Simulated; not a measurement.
# Ba_Sn in BaSnF6 (R-3), charge 0, part 2 of 2

Wanted: the geometry of Ba_Sn at charge 0 in BaSnF6 (R-3), and the states that it brings. We take a cell of 64 host atoms with 1 Sn taken out and 1 Ba put in.

Plane-wave PAW DFT, PBEsol; relaxation and single points of a defect supercell.

So far: Starting point; Relaxing the atoms, PBEsol.

**3. Levels and charges at this geometry**

Level of this step: plane-wave PAW DFT, PBEsol; single point of a neutral defect supercell on the structure relaxed with PBEsol.

Defect states can disperse in a cell of this size, so the energy is taken again at a 2×2×2 shifted mesh, on the relaxed structure. This run also reports how far each state near the gap is spread.

The sampling is now a 2×2×2 shifted mesh.

File q0.point/input.yaml:

```yaml
crystal:
  checkpoint: "../q0.relax.run"
  host: checkpoint
basis:
  ecutwfc: 420
  xc_grid: 2
hamiltonian:
  xc: pbesol
kpoints:
  mp_grid: { grid: [2, 2, 2], shift: [0.5, 0.5, 0.5] }
scf:
  occupations: { method: fermi_dirac, width: 0.01 }
  max_iter: 100
output:
  forces: true
  eigenvalues: true
  charged_corrections:
    epsilon: [2.44, 2.44, 2.55]
    static_epsilon: [10.54, 10.54, 10.08]
    defect_position: [0.75, 0.75, 0.75]
  eigenstates: { localisation: true }
  populations: true
  band_densities: [{ bands: [v1, v1] }, { bands: [c1, c1] }]
  write_density: true
  write_potential: true
  volumetric_format: npy
checkpoint:
  read: "../q0.relax.run"
  write: "../q0.point.run"
  compress: false
  write_wavefunctions: false
  write_every: 100000
```

Run with:

```sh
$ dft run input.yaml --threads 4 --pin off --max-ram 6594MiB --backend cpu --events-out ev --progress --plain --runs-dir out
```

Numbers of over 12 decimals in the logs are rounded to 6 here.

What it wrote:

```text
[...]
crystal.checkpoint: the structure is that of <dir>, a `relax` run, at its step 6: its result, under pbesol at a charge of 0 e; 64 atoms read, 0 with a starting moment; crystal.structure_sha256 for this input is
[...]
Crystal: 64 atoms, lattice volume = 935.830 Å³
Basis set: ecut = 420 eV, 18341 PW (Γ), exchange–correlation on 144×144×144 points (8 copies of the dense FFT grid, shifted against one another)
Bands: 326, of which v1, the nominal top of the filled ones, is band 262 counted from 1 (261 counted from 0)
Symmetry: 1 space group operations
[...]
k-points: 4 of 8 (time reversal used)
[...]
SCF iter  10: F=-132892.992790 eV  HF=-132892.992790 eV  |F-HF|=2.04e-9  |Δ(HF+E_count)|=  2.62e-10  Δρ=1.48e-6  dr2=1.46e-8  ethr=1.91e-11  ⟨swp⟩=8.0  Hψ=7800  notcnv=0
SCF 1 converged in 10 iterations: F = -132892.992790 eV  dr2 = 1.46e-8
[...]
SCF converged after 10 iterations
Free energy (F): -132892.992790 eV
[...]
Internal energy: -132892.992790 eV  (E = F + TS)
E sigma→0 (E₀):  -132892.992790 eV
Fermi energy:    3.828807 eV
[...]
--- Forces (eV/Å), atoms counted from 1 ---
  atom   1  Ba    -0.00464936     0.00020065     0.00719386
  atom   2  Sn    -0.00294308     0.00307546     0.00501843
  [... 26 atoms left out ...]
  atom  29  F      0.00008083    -0.00941638     0.00921072
  [... 13 atoms left out ...]
  atom  43  F     -0.00410311    -0.00846355    -0.00753113
  [... 10 atoms left out ...]
  atom  54  F     -0.00932297     0.00345192     0.01038393
  [... 3 atoms left out ...]
  atom  58  Ba     0.00499480     0.00616245     0.00056370
  atom  59  F     -0.01029850    -0.01367661    -0.01749539
  atom  60  F      0.01170782    -0.00503486    -0.01399061
  atom  61  F      0.00440796    -0.01753629     0.01463557
  atom  62  F     -0.01730806     0.00179686     0.01265038
  atom  63  F      0.00855209     0.01449349     0.02093289
  atom  64  F     -0.00635019     0.02044935    -0.01504112
  max |Σ_I F_I| component: 1.60e-5 eV/Å
--- Band table (eV) ---
[...]
[... further k-points left out ...]
--- Löwdin populations: 64 sites ---
  site symbol       q [e]
     0     Ba      8.1897
     1     Sn     12.0627
  [... 26 atoms left out ...]
    28      F      7.5725
  [... 13 atoms left out ...]
    42      F      7.5725
  [... 10 atoms left out ...]
    53      F      7.5724
  [... 3 atoms left out ...]
    57     Ba      7.8741
    58      F      7.5830
    59      F      7.5863
    60      F      7.5846
    61      F      7.5844
    62      F      7.5856
    63      F      7.5843
  spilling = 0.005772 (of n_electrons = 524.000000)
--- Band densities, each state counted as filled ---
  window                                       electrons  max residual (eV)  cut levels
  bands: [v1, v1]                               2.000000             2.8e-9           1
  bands: [c1, c1]                               2.000000             1.0e-4           0
```

It took 2.3 min on 4 threads of Arm Neoverse V2, shared host; peak memory 5.1 GiB; 9 min of CPU time.

In the SCF lines HF is the Harris–Foulkes energy and dr2 the Hartree energy of the density residual, in eV; the loop may stop once dr2 is under the threshold and the program's other checks hold. Hψ counts applications of the Hamiltonian.

Under PBEsol at a 2×2×2 shifted mesh the largest force component on this structure is 0.03 eV/Å.

From eigenstates.tsv, first k-point; energies on the run's zero. The participation number counts the atoms that a state is spread over, of 64; bands count from 0.

```csv
spin,band,energy (eV),occupation,participation,largest share on,share
both,256,3.353,2.00,18.0,F64,0.12
both,257,3.354,2.00,17.8,F59,0.13
both,258,3.403,2.00,12.4,F60,0.13
both,259,3.424,2.00,12.0,F60,0.14
both,260,3.606,2.00,10.0,F61,0.17
both,261,3.607,2.00,9.9,F60,0.18
both,262,4.064,0.00,8.8,Ba58,0.15
both,263,9.201,0.00,44.6,Sn50,0.04
both,264,9.535,0.00,19.3,Sn50,0.16
both,265,9.536,0.00,19.6,Sn42,0.14
both,266,9.616,0.00,12.8,Sn2,0.21
```

Under PBEsol at the first k-point of a 2×2×2 shifted mesh, the highest filled state is spread over 10 of 64 atoms, and the lowest empty one, 0.46 eV above it, is spread over 9 of 64 atoms.

Valence electrons by atom (Löwdin), nearest atoms first, with the excess over far atoms of the same element, which can also hold differences between inequivalent host sites (the log counts sites from 0):

```csv
atom,distance from the centre (Å),electrons,excess
Ba58,0.02,7.874,-
F63,2.29,7.586,0.020
F64,2.30,7.584,0.018
F60,2.30,7.586,0.020
F62,2.31,7.584,0.018
F61,2.31,7.585,0.019
F59,2.32,7.583,0.017
F43,3.56,7.573,0.007
```

Smooth density of the highest filled band in the ac plane at fractional y = 0.750, through the centre, with atoms of Sn and F and Ba within 0.45 Å of it.

Values in Å⁻³, 13 rows by 16 columns, each cell a mean:
```
0.05 0.00 0.00 0.00 0.00 0.00 0.00 0.00 0.00 0.00 0.00 0.00 0.00 0.00 0.02 0.16
0.04 0.00 0.00 0.00 0.00 0.00 0.01 0.00 0.00 0.00 0.00 0.01 0.01 0.00 0.11 0.23
0.00 0.00 0.00 0.00 0.00 0.00 0.00 0.00 0.00 0.00 0.02 0.05 0.02 0.01 0.01 0.01
0.00 0.00 0.00 0.00 0.00 0.00 0.00 0.00 0.00 0.01 0.01 0.02 0.04 0.04 0.00 0.00
0.00 0.01 0.00 0.00 0.00 0.00 0.00 0.01 0.10 0.17 0.01 0.01 0.02 0.01 0.00 0.00
0.00 0.00 0.00 0.00 0.00 0.00 0.00 0.02 0.23 0.08 0.00 0.00 0.00 0.00 0.00 0.00
0.00 0.00 0.00 0.00 0.00 0.00 0.00 0.00 0.01 0.00 0.00 0.00 0.00 0.00 0.00 0.00
0.00 0.00 0.00 0.00 0.00 0.00 0.01 0.01 0.00 0.00 0.00 0.00 0.00 0.00 0.00 0.00
0.00 0.00 0.00 0.00 0.00 0.00 0.01 0.00 0.00 0.00 0.00 0.00 0.00 0.00 0.00 0.00
0.00 0.00 0.00 0.00 0.00 0.00 0.00 0.00 0.00 0.00 0.00 0.00 0.00 0.00 0.00 0.00
0.00 0.01 0.00 0.00 0.00 0.00 0.00 0.00 0.00 0.00 0.00 0.00 0.00 0.00 0.00 0.00
0.01 0.02 0.00 0.00 0.00 0.00 0.00 0.00 0.00 0.00 0.00 0.00 0.00 0.00 0.00 0.00
0.00 0.00 0.00 0.00 0.00 0.00 0.00 0.00 0.00 0.00 0.00 0.00 0.00 0.00 0.00 0.00
```
Columns run along a (9.9 Å), rows up along c (9.9 Å). Atoms in or near the plane, at fractional coordinates: Sn at (0.25, 0.25), F at (0.42, 0.36), F at (0.08, 0.14), Sn at (0.25, 0.75), F at (0.42, 0.86), F at (0.08, 0.64), Sn at (0.75, 0.25), F at (0.92, 0.37), F at (0.58, 0.13), Ba at (0.75, 0.75), F at (0.95, 0.89), F at (0.55, 0.61).

Smooth density of the lowest empty band in the ac plane at fractional y = 0.750, through the centre, with atoms of Sn and F and Ba within 0.45 Å of it.

Values in Å⁻³, 13 rows by 16 columns, each cell a mean:
```
0.07 0.00 0.00 0.00 0.00 0.00 0.00 0.00 0.00 0.00 0.00 0.00 0.00 0.00 0.01 0.12
0.05 0.00 0.00 0.00 0.00 0.00 0.00 0.00 0.00 0.00 0.00 0.00 0.02 0.01 0.20 0.26
0.00 0.00 0.00 0.00 0.00 0.00 0.00 0.00 0.00 0.00 0.01 0.01 0.08 0.06 0.01 0.01
0.00 0.00 0.00 0.00 0.00 0.00 0.00 0.00 0.00 0.01 0.03 0.08 0.02 0.02 0.00 0.00
0.00 0.00 0.00 0.00 0.00 0.00 0.00 0.01 0.08 0.28 0.02 0.04 0.01 0.00 0.00 0.00
0.00 0.00 0.00 0.00 0.00 0.00 0.00 0.04 0.25 0.07 0.01 0.00 0.00 0.00 0.00 0.00
0.00 0.00 0.00 0.00 0.00 0.00 0.00 0.00 0.01 0.00 0.00 0.00 0.00 0.00 0.00 0.00
0.00 0.00 0.00 0.00 0.00 0.00 0.01 0.01 0.00 0.00 0.00 0.00 0.00 0.00 0.00 0.00
0.00 0.00 0.00 0.00 0.00 0.00 0.00 0.00 0.00 0.00 0.00 0.00 0.00 0.00 0.00 0.00
0.00 0.00 0.00 0.00 0.00 0.00 0.00 0.00 0.00 0.00 0.00 0.00 0.00 0.00 0.00 0.00
0.00 0.00 0.00 0.00 0.00 0.00 0.00 0.00 0.00 0.00 0.00 0.00 0.00 0.00 0.00 0.00
0.00 0.01 0.00 0.00 0.00 0.00 0.00 0.00 0.00 0.00 0.00 0.00 0.00 0.00 0.00 0.00
0.00 0.00 0.00 0.00 0.00 0.00 0.00 0.00 0.00 0.00 0.00 0.00 0.00 0.00 0.00 0.00
```
Columns run along a (9.9 Å), rows up along c (9.9 Å). Atoms in or near the plane, at fractional coordinates: Sn at (0.25, 0.25), F at (0.42, 0.36), F at (0.08, 0.14), Sn at (0.25, 0.75), F at (0.42, 0.86), F at (0.08, 0.64), Sn at (0.75, 0.25), F at (0.92, 0.37), F at (0.58, 0.13), Ba at (0.75, 0.75), F at (0.95, 0.89), F at (0.55, 0.61).

Valence density in the ac plane at fractional y = 0.750, through the centre, with atoms of Sn and F and Ba within 0.45 Å of it. It is the smooth field of the valence electrons, not physical close to the nuclei.

Values in units of 1e0 e/Å³, 13 rows by 16 columns, each cell a mean:
```
0.7 0.1 0.0 0.1 0.1 0.1 0.4 0.5 0.1 0.0 0.0 0.0 0.0 0.1 0.9 3.3
1.1 0.1 0.1 0.2 0.3 0.5 3.6 3.4 0.3 0.0 0.1 0.3 0.4 0.3 2.5 7.3
0.1 0.1 0.3 3.2 5.5 1.1 1.0 0.7 0.1 0.1 0.5 1.2 1.1 0.9 0.4 0.5
0.2 0.6 0.7 5.4 7.3 1.0 0.1 0.1 0.2 0.2 0.7 1.1 1.0 0.9 0.1 0.0
1.7 5.0 1.1 0.5 0.5 0.2 0.1 0.3 4.0 3.7 0.5 0.6 0.6 0.2 0.0 0.1
0.7 1.4 0.3 0.1 0.1 0.1 0.0 0.4 4.5 3.3 0.2 0.1 0.1 0.0 0.0 0.1
0.1 0.0 0.0 0.0 0.0 0.0 0.1 0.1 0.2 0.1 0.0 0.1 0.0 0.0 0.1 0.1
0.2 0.0 0.1 0.2 0.1 0.2 1.7 1.6 0.2 0.0 0.1 0.2 0.1 0.3 2.4 2.0
0.1 0.0 0.1 0.8 1.4 0.7 2.7 1.9 0.1 0.0 0.2 0.8 1.4 0.8 2.7 1.8
0.1 0.1 0.5 6.1 9.4 1.4 0.3 0.1 0.1 0.1 0.5 6.1 9.4 1.4 0.2 0.1
0.7 2.3 1.0 2.2 2.5 0.4 0.1 0.1 0.6 2.0 0.9 2.2 2.5 0.4 0.1 0.1
1.2 3.5 0.8 0.2 0.2 0.1 0.0 0.1 1.4 4.4 1.0 0.2 0.2 0.1 0.0 0.1
0.2 0.2 0.1 0.0 0.1 0.0 0.0 0.0 0.2 0.3 0.1 0.0 0.1 0.1 0.0 0.1
```
Columns run along a (9.9 Å), rows up along c (9.9 Å). Atoms in or near the plane, at fractional coordinates: Sn at (0.25, 0.25), F at (0.42, 0.36), F at (0.08, 0.14), Sn at (0.25, 0.75), F at (0.42, 0.86), F at (0.08, 0.64), Sn at (0.75, 0.25), F at (0.92, 0.37), F at (0.58, 0.13), Ba at (0.75, 0.75), F at (0.95, 0.89), F at (0.55, 0.61).

**4. One more run at this charge**

The same structure is run with another model, to see what that does to the forces and levels; the change is named below.

File q0.try2/input.yaml:

```yaml
crystal:
  lattice:
    - [7.42103056, 4.28453396, 4.90544125]
    - [-7.42103056, 4.28453396, 4.90544125]
    - [0.0, -8.56906801, 4.90544116]
  atoms:
    - { symbol: Ba, position: [0.00729321, 0.00576783, 0.00658045] }
    - { symbol: Sn, position: [0.2502581, 0.24886574, 0.2502762] }
[... 26 atom lines left out ...]
    - { symbol: F, position: [0.42114555, 0.71452831, 0.86410259] }
[... 2 atom lines left out ...]
    - { symbol: F, position: [0.07960852, 0.7835827, 0.63656882] }
[... 10 atom lines left out ...]
    - { symbol: F, position: [0.63629264, 0.07832763, 0.78467038] }
[... 8 atom lines left out ...]
    - { symbol: F, position: [0.78471705, 0.63536171, 0.07936653] }
[... 1 atom line left out ...]
    - { symbol: F, position: [0.71525584, 0.86273099, 0.42080555] }
[... 3 atom lines left out ...]
    - { symbol: Ba, position: [0.74942141, 0.74876196, 0.75118314] }
    - { symbol: F, position: [0.60547113, 0.54814441, 0.75946281] }
    - { symbol: F, position: [0.75993655, 0.60495759, 0.5501235] }
    - { symbol: F, position: [0.95064967, 0.7396407, 0.89454675] }
    - { symbol: F, position: [0.74127737, 0.89404131, 0.95123736] }
    - { symbol: F, position: [0.89404732, 0.94892866, 0.74041363] }
    - { symbol: F, position: [0.54941608, 0.75799848, 0.6061596] }
  host:
    repeats: [2, 2, 2]
    atoms:
      - { symbol: Ba, position: [0.0, 0.0, 0.0] }
      - { symbol: Sn, position: [0.5, 0.5, 0.5] }
      # ... 6 more atoms of the perfect host
basis:
  ecutwfc: 420
  xc_grid: 2
hamiltonian:
  xc: pbesol
  pseudopotentials: { kind: paw, source: dft }
kpoints:
  mp_grid: { grid: [1, 1, 1] }
scf:
  occupations: { method: fixed }
  max_iter: 100
output:
  forces: true
  eigenvalues: true
  charged_corrections:
    epsilon: [2.44, 2.44, 2.55]
    static_epsilon: [10.54, 10.54, 10.08]
    defect_position: [0.75, 0.75, 0.75]
```

What it wrote:

```text
[...]
Warning: basis.ecutwfc = 420 eV is below the records' recommended 1050 eV, and the density's cutoff is lower with it unless basis.ecutrho_ratio is high enough to keep the records' density cutoff: compare with a run at a higher cutoff
[...]
Crystal: 64 atoms, lattice volume = 935.830 Å³
Basis set: ecut = 420 eV, 18341 PW (Γ), exchange–correlation on 144×144×144 points (8 copies of the dense FFT grid, shifted against one another)
Bands: 354, of which v1, the nominal top of the filled ones, is band 290 counted from 1 (289 counted from 0)
Symmetry: 1 space group operations
[...]
k-points: 1
[...]
SCF iter   1: F=—  HF=-158483.277489 eV  |F-HF|=—  |Δ(HF+E_count)|=         —  Δρ=2.42e-1  dr2=3.18e2  ethr=3.10e-3  ⟨swp⟩=5.0  Hψ=1144  notcnv=0  defer=62
[...]
SCF iter   3: F=—  HF=-158387.267675 eV  |F-HF|=—  |Δ(HF+E_count)|=    4.86e0  Δρ=3.26e-2  dr2=6.03e0  ethr=3.10e-3  ⟨swp⟩=3.0  Hψ=642  notcnv=0  defer=44
automatic band count: iteration 3 solves 336 bands in place of 354: the levels show a gap, and the empty bands left out lie too high to hold charge; the band table lists the bands solved (type scf.n_extra_bands for more)
SCF iter   4: F=—  HF=-158385.851065 eV  |F-HF|=—  |Δ(HF+E_count)|=    1.42e0  Δρ=2.49e-2  dr2=5.12e0  ethr=1.04e-3  ⟨swp⟩=2.0  Hψ=598  notcnv=0  defer=44
[...]
SCF iter  19: F=-158385.191623 eV  HF=-158385.191623 eV  |F-HF|=1.56e-8  |Δ(HF+E_count)|=   1.37e-9  Δρ=2.08e-6  dr2=3.28e-8  ethr=1.72e-11  ⟨swp⟩=14.0  Hψ=1665  notcnv=0
SCF 1 converged in 19 iterations: F = -158385.191623 eV  dr2 = 3.28e-8
[...]
SCF converged after 19 iterations
Free energy (F): -158385.191623 eV
[...]
Internal energy: -158385.191623 eV  (E = F + TS)
E sigma→0 (E₀):  -158385.191623 eV
Fermi energy:    4.102768 eV
[...]
--- Forces (eV/Å), atoms counted from 1 ---
  atom   1  Ba    -0.00431885     0.00047540     0.02554287
  atom   2  Sn    -0.00357388     0.00074731     0.00452048
  [... 26 atoms left out ...]
  atom  29  F      0.28606546    -0.14185835     0.13575127
  [... 13 atoms left out ...]
  atom  43  F      0.02309080    -0.32405953    -0.13269056
  [... 10 atoms left out ...]
  atom  54  F     -0.26453815    -0.17402003     0.13039302
  [... 3 atoms left out ...]
  atom  58  Ba     0.00702165     0.00834298     0.00087970
  atom  59  F     -0.05045671     0.16658907     0.10179069
  atom  60  F     -0.12153591    -0.12808738     0.08154054
  atom  61  F     -0.17212193     0.03415759    -0.09382460
  atom  62  F      0.12090976     0.12229710    -0.10780593
  atom  63  F      0.04072067    -0.16070593    -0.07583079
  atom  64  F      0.16675957    -0.03888594     0.09549078
  max |Σ_I F_I| component: 4.29e-5 eV/Å
--- Band table (eV) ---
[...]
```

Run time: 17 s. Hardware: 4 threads; peak memory 1.3 GiB.

The change under test: hamiltonian.pseudopotentials = {"kind": "paw", "source": "dft"}. Keys that steer the run, such as step limits, occupations and the start, can differ too, as the input shows.

With another functional, other potentials or another cell content the total energies don't compare. The largest force component is 0.387 eV/Å, against 0.015 at the end of the first run.

**5. What came out**

```yaml
charge: 0
total_moment: none, the run has no spin polarisation
energy_gained_in_the_first_finished_relaxation_of_this_state_as_set_up: 6.08 eV, from the randomly displaced start
largest_displacement_from_the_ideal_sites: 0.43 Å
neighbours_of_ba58: F 2.30, F 2.30, F 2.30, F 2.30, F 2.31, F 2.31 Å
move_of_ba58_off_its_site: 0.01 Å
highest_filled_state_at_the_first_k_point: spread over 10 of 64 atoms
lowest_empty_state_at_the_first_k_point: 0.46 eV above it, spread over 9 of 64 atoms
```

In words: At charge 0 the cell relaxes by 6.08 eV from its start (a figure that depends in part on that start) in its first finished relaxation; after the last one (PBEsol) atoms stand up to 0.43 Å from the ideal sites; at the first k-point the highest filled state is spread over 10 of 64 atoms and the lowest empty one lies 0.46 eV above it. place-levels (PBEsol) holds charge 0 at 0 μB, and puts (0/−1) at 0.86 eV above the valence top, with a gap of 5.25 eV. The energy fell by 6.075 eV from the randomly displaced start; against the sites as typed, F62 ends farthest off, by 0.43 Å, once the mean shift is taken out. Filled and empty levels lie under 1 eV apart, and no spin-polarised run was made, so a triplet could lie lower. Limits: PBEsol makes the gap too small and tends to spread out bound carriers; spin–orbit coupling, which can matter with heavy atoms, is left out.

[Logs are printed without paths, hosts, clocks, repeated set-up lines and the standing remarks that a program may print on its own settings, such as how far it seeks lower states.]

[Hosts, paths, dates, database ids (printed as entryN), source tags and the programs' standing remarks are cut or masked in the printed files.]

[A defect's name tells the site on which it was built; relaxed atoms can leave that site.]

[For some hosts the program warned that the k-mesh of the response run may be too coarse for force constants and the static dielectric constant; such warnings are not shown here.]
